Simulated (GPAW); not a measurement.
# Near-edge structure at the O K edge of ZrO2 (Cubic zirconia, Fm-3m)

Aim: the dependence of the O K near-edge features of ZrO2 (Cubic zirconia, Fm-3m) on volume.

Main program and level: GPAW 26.7.0; X-ray absorption from dipole matrix elements to empty bands, plane-wave PAW PBE.

The database entry behind the starting cell differs from later determinations by our own check (about 0.5 % short), so it need not match the best structure at ambient conditions.

### 1. The structure

Symmetry: Fm-3m, No. 225, cubic system. The conventional cell has a = 5.070 Å, b = 5.070 Å, c = 5.070 Å, α = 90.00°, β = 90.00°, γ = 90.00°. Nearest to Zr lie 8 O at 2.20 Å. O has 4 Zr at 2.20 Å nearest. Farther neighbours and most contacts between anions are not listed.

### 2. Ground state of the crystal

A plain self-consistent run shows whether there is a gap, which decides the set-up of the core-hole run.

File scf.py:

```python
import numpy as np
from ase import Atoms
from ase.parallel import parprint, paropen
from gpaw import GPAW, PW, FermiDirac, Mixer, MixerDif, setup_paths
from gpaw.test import gen
setup_paths.insert(0, '.')
gen('O', name='nch1s', xcname='PBE', corehole=(1, 0, 0), write_xml=True)
from gpaw.mpi import world
world.barrier()

atoms = Atoms('ZrO2',
    cell=[[0, 2.535, 2.535],
     [2.535, 0, 2.535],
     [2.535, 2.535, 0]],
    scaled_positions=[[0, 0, 0],
     [0.75, 0.75, 0.75],
     [0.25, 0.25, 0.25]],
    pbc=True)
atoms.calc = calc = GPAW(legacy_gpaw=True, mode=PW(500, force_complex_dtype=True), xc='PBE', setups={1: 'nch1s'},
    kpts={'size': (8, 8, 8), 'gamma': True}, occupations=FermiDirac(0.05),
    charge=0, mixer=Mixer(0.1, 5, 50), maxiter=150,
    convergence={'density': 0.0001, 'eigenstates': 1e-6}, txt='scf.txt')
energy = atoms.get_potential_energy() + calc.get_reference_energy()
ef = calc.get_fermi_level()
out = dict(energy=energy, fermi=ef, forces=atoms.get_forces().tolist())
parprint(f'all-electron energy {energy:.4f} eV, Fermi level {ef:.4f} eV')
ev = np.array([[calc.get_eigenvalues(k, s) for k in range(len(calc.get_ibz_k_points()))] for s in range(calc.get_number_of_spins())])
out['homo'], out['lumo'], out['counts'] = ev[ev < ef].max(), ev[ev > ef].min(), sorted(set((ev < ef).sum((0, 2)).tolist()))
out['filled'] = (ev[:, 0] < ef).sum(1).tolist()
import json
with paropen('out.json', 'w') as f:
    json.dump(out, f)
```

Started as:

```
OMP_NUM_THREADS=1 mpirun -n 4 gpaw python scf.py
```

Numbers of over 12 decimals in the logs are rounded to 6 here.

What it wrote:

```text
Input parameters:
  convergence: {density: 0.0001,
                eigenstates: 1e-06}
  kpts: {gamma: True,
         size: (8, 8, 8)}
  maxiter: 150
  mixer: {backend: pulay,
          beta: 0.1,
          method: separate,
          nmaxold: 5,
          weight: 50}
  mode: {ecut: 500.0,
         force_complex_dtype: True,
         name: pw}
  occupations: {fixmagmom: False,
                name: fermi-dirac,
                width: 0.05}
  setups: {1: nch1s}
  xc: PBE

Initialize ...

[... PAW data sets ...]

Reference energy: -101975.275952  # eV

Spin-paired calculation

[... convergence settings ...]
Symmetries present (total): 24
  [... symmetry matrices ...]

512 k-points: 8 x 8 x 8 Monkhorst-Pack grid + [1/16,1/16,1/16]
29 k-points in the irreducible part of the Brillouin zone
       k-points in crystal coordinates                weights
   0:     0.00000000    0.00000000    0.00000000          1/512
   1:     0.12500000    0.12500000    0.00000000          6/512
   2:     0.12500000    0.12500000    0.12500000          8/512
   3:     0.25000000    0.12500000    0.12500000         12/512
   4:     0.25000000    0.25000000    0.00000000          6/512
   5:     0.25000000    0.25000000    0.12500000         24/512
   6:     0.25000000    0.25000000    0.25000000          8/512
   7:     0.37500000    0.25000000   -0.37500000         24/512
   8:     0.37500000    0.25000000    0.12500000         24/512
   9:     0.37500000    0.25000000    0.25000000         24/512
          ...
  28:     0.50000000    0.50000000    0.50000000          4/512

Wave functions: Plane wave expansion
  Cutoff energy: 500.000 eV
  Number of coefficients (min, max): 806, 869
  Pulay-stress correction: 0.000000 eV/Ang^3 (de/decut=0.000000)
  Using FFTW library
  Wavefunction extrapolation:
    Improved wavefunction reuse through dual PAW basis

Occupation numbers: Fermi-Dirac:
  width: 0.0500  # eV

Eigensolver
   Davidson(niter=2)

Densities:
  Coarse grid: 20*20*20 grid
  Fine grid: 40*40*40 grid
  Total Charge: 0.000000

Density mixing:
  Method: separate
  Backend: pulay
  Linear mixing parameter: 0.1
  old densities: 5
  Width of damping distribution: 1.1
  Damping of long wavelength oscillations: 50

[... Hamiltonian set-up ...]
Number of atoms: 3
Number of atomic orbitals: 21
Number of bands in calculation: 19
Number of valence electrons: 24
Bands to converge: occupied

... initialized

Initializing position-dependent things.

Density initialized from atomic densities
Creating initial wave functions:
  19 bands from LCAO basis set

                   O

           O

       Zr

Atomic positions and initial magnetic moments

Positions:
   0 Zr     0.000000    0.000000    0.000000    ( 0.0000,  0.0000,  0.0000)
   1 O      3.802500    3.802500    3.802500    ( 0.0000,  0.0000,  0.0000)
   2 O      1.267500    1.267500    1.267500    ( 0.0000,  0.0000,  0.0000)

Unit cell:
           periodic     x           y           z      points  spacing
  1. axis:    yes    0.000000    2.535000    2.535000    20     0.1464
  2. axis:    yes    2.535000    0.000000    2.535000    20     0.1464
  3. axis:    yes    2.535000    2.535000    0.000000    20     0.1464

  Lengths:   3.585031   3.585031   3.585031
  Angles:   60.000000  60.000000  60.000000

Effective grid spacing dv^(1/3) = 0.1597

iter:   1   -30.962675
iter:   2   -28.966257   -0.65  -0.88
iter:   3   -27.119976   -0.35  -1.00
iter:   4   -27.151513   -1.50  -1.36
iter:   5   -27.138899   -1.83  -1.42
iter:   6   -27.136580   -2.28  -2.27
iter:   7   -27.210578   -1.87  -2.50
iter:   8   -27.131605   -2.07  -1.88
iter:   9   -27.131948   -3.06  -3.34
iter:  10   -27.132056c  -3.95  -3.26
iter:  11   -27.132075c  -4.65  -3.51
iter:  12   -27.132054c  -5.14  -3.63
iter:  13   -27.132054c  -5.91  -4.11c
iter:  14   -27.132054c  -6.57c -4.26c

Converged after 14 iterations.

Dipole moment: (0.000000, 0.000000, 0.000000) |e|*Ang

Energy contributions relative to reference atoms: (reference = -101975.275952)

Kinetic:        +21.485713
Potential:      -24.054520
External:        +0.000000
XC:             -24.760743
Entropy (-ST):   -0.000000
Local:           +0.197496
SIC:             +0.000000
--------------------------
Free energy:    -27.132054
Extrapolated:   -27.132054

Showing only first 2 kpts
 Kpt  Band  Eigenvalues  Occupancy
  0    10      7.74571    2.00000
  0    11      7.74571    2.00000
  0    12     11.68811    0.00000
  0    13     11.68811    0.00000

  1    10      7.78792    2.00000
  1    11      7.78803    2.00000
  1    12     11.86260    0.00000
  1    13     12.17632    0.00000

Fermi level: 9.29790

Gap: 3.357 eV
Transition (v -> c):
  (s=0, k=24, n=11, [0.50, 0.50, 0.00]) -> (s=0, k=0, n=12, [0.00, 0.00, 0.00])
Direct/indirect transitions are different
Direct gap: 3.817 eV
Transition at: (s=0, k=24, n=11, [0.50, 0.50, 0.00])

Forces in eV/Ang:
  0 Zr   -0.00000   -0.00000   -0.00000
  1 O     0.00000   -0.00000    0.00000
  2 O     0.00000    0.00000    0.00000
Scalar-relativistic atomic PBE calculation for O (Oxygen, Z=8)
Core hole in 1s state (1s occupation: 2.0)
300 radial gridpoints.
|------------------------------------------------|
|------------------------------------------------|
[... the atom generator's iteration count ...]

Energy contributions:
-------------------------
Kinetic:      +74.889487
XC:            -8.275248
Potential:   -141.614183
-------------------------
Total:        -74.999944

state      eigenvalue         ekin         rmax
-----------------------------------------------
1s^2.0 :   -18.913699    29.145489        0.129
2s^2.0 :    -0.880545     3.220963        0.871
2p^4.0 :    -0.331818     2.539146        0.819
-----------------------------------------------
(units: Bohr and Hartree)

Generating PAW setup
Kinetic energy of the core from tauc = 58.337696
Cutoffs:
rc(s)=1.300
rc(p)=1.130
rc(d)=1.170
rc(vbar)=1.300
rc(comp)=1.260
rc(nct)=1.300

Kinetic energy of the core states: 58.290978
Charge: 0.0
Core electrons: 2.0
Valence electrons: 6.0
Pseudo-core charge: 0.000736
Shape function alpha=6.299
Pseudo-electron charge 5.680117
state    eigenvalue         norm
--------------------------------
2s(2) :    -0.880545     1.081993
*s    :     0.119455
2p(4) :    -0.331818     0.878848
*p    :     0.668182
*d    :     0.000000
--------------------------------

Diagonalizing with gridspacing h=0.050

state   all-electron     PAW
-------------------------------
2s:      -0.880545    -0.881653
2p:      -0.331818    -0.335594
*d:                    0.049820
*f:                    0.077145
-------------------------------
all-electron energy -102002.4080 eV, Fermi level 9.2979 eV
```

Run time: 5.6 s. Hardware: 4 MPI ranks of Intel Xeon Platinum 8559C (Emerald Rapids), shared host; peak memory 0.18 GiB.

The mesh shows a gap of 3.36 eV, so the hole is first treated in a charged cell, without the excited electron.

### 3. Reference energy of the supercell

The photon energy needs a difference of total energies, so the cell and mesh of the coming hole run are first run without a hole.

scf.py, as its differences from that of step 2:

```diff
@@ -10,12 +10,27 @@
 
-atoms = Atoms('ZrO2',
-    cell=[[0, 2.535, 2.535],
-     [2.535, 0, 2.535],
-     [2.535, 2.535, 0]],
+atoms = Atoms('Zr6O12',
+    cell=[[2.535, 5.07, 2.535],
+     [5.07, -2.535, -2.535],
+     [-2.535, 5.07, -2.535]],
     scaled_positions=[[0, 0, 0],
-     [0.75, 0.75, 0.75],
-     [0.25, 0.25, 0.25]],
+     [0.5, 0.33333333, 0.16666667],
+     [0, 0.66666667, 0.33333333],
+     [0, 0.33333333, 0.66666667],
+     [0.5, 0.66666667, 0.83333333],
+     [0.5, 0, 0.5],
+     [0.125, 0, 0.625],
+     [0.625, 0.33333333, 0.79166667],
+     [0.125, 0.66666667, 0.95833333],
+     [0.125, 0.33333333, 0.29166667],
+     [0.625, 0.66666667, 0.45833333],
+     [0.625, 0, 0.125],
+     [0.375, 0, 0.875],
+     [0.875, 0.33333333, 0.04166667],
+     [0.375, 0.66666667, 0.20833333],
+     [0.375, 0.33333333, 0.54166667],
+     [0.875, 0.66666667, 0.70833333],
+     [0.875, 0, 0.375]],
     pbc=True)
-atoms.calc = calc = GPAW(legacy_gpaw=True, mode=PW(500, force_complex_dtype=True), xc='PBE', setups={1: 'nch1s'},
-    kpts={'size': (8, 8, 8), 'gamma': True}, occupations=FermiDirac(0.05),
+atoms.calc = calc = GPAW(legacy_gpaw=True, mode=PW(500, force_complex_dtype=True), xc='PBE', setups={6: 'nch1s'},
+    kpts={'size': (3, 4, 4), 'gamma': True}, occupations=FermiDirac(0.02),
     charge=0, mixer=Mixer(0.1, 5, 50), maxiter=150,
```

What it wrote:

```text
Input parameters:
  convergence: {density: 0.0001,
                eigenstates: 1e-06}
  kpts: {gamma: True,
         size: (3, 4, 4)}
  maxiter: 150
  mixer: {backend: pulay,
          beta: 0.1,
          method: separate,
          nmaxold: 5,
          weight: 50}
  mode: {ecut: 500.0,
         force_complex_dtype: True,
         name: pw}
  occupations: {fixmagmom: False,
                name: fermi-dirac,
[...]
2s(2) :    -0.880545     1.081993
*s    :     0.119455
2p(4) :    -0.331818     0.878848
*p    :     0.668182
*d    :     0.000000
--------------------------------

Diagonalizing with gridspacing h=0.050

state   all-electron     PAW
-------------------------------
2s:      -0.880545    -0.881653
2p:      -0.331818    -0.335594
*d:                    0.049820
*f:                    0.077145
-------------------------------
all-electron energy -612014.4430 eV, Fermi level 9.0949 eV
[key lines of the parts left out:]
Converged after 23 iterations.
Dipole moment: (-0.000000, -0.000000, -0.000000) |e|*Ang
Free energy:   -162.787868
Fermi level: 9.09488
```

It took 86 s on 4 MPI ranks; peak memory 0.38 GiB.

Reference energy: -612014.443 eV with the cores included.

[end of part 1 of 4]

[Banner, clock and machine lines of the logs are left out without a mark of their own.]

[Logs are printed without paths, hosts, clocks, repeated set-up lines and the standing remarks that a program may print on its own settings, such as how far it seeks lower states.]

[Hosts, paths, dates, database ids (printed as entryN), source tags and the programs' standing remarks are cut or masked in the printed files.]

[Lists of maxima count a maximum above −3 eV only where it reaches 4 % of the highest in the window and stands out from its surroundings by 2 % of it (1.5 % where it reaches 55 %); shoulders and weaker maxima are passed over, and of the rest the first, up to two pre-edge ones and the few strongest are named.]
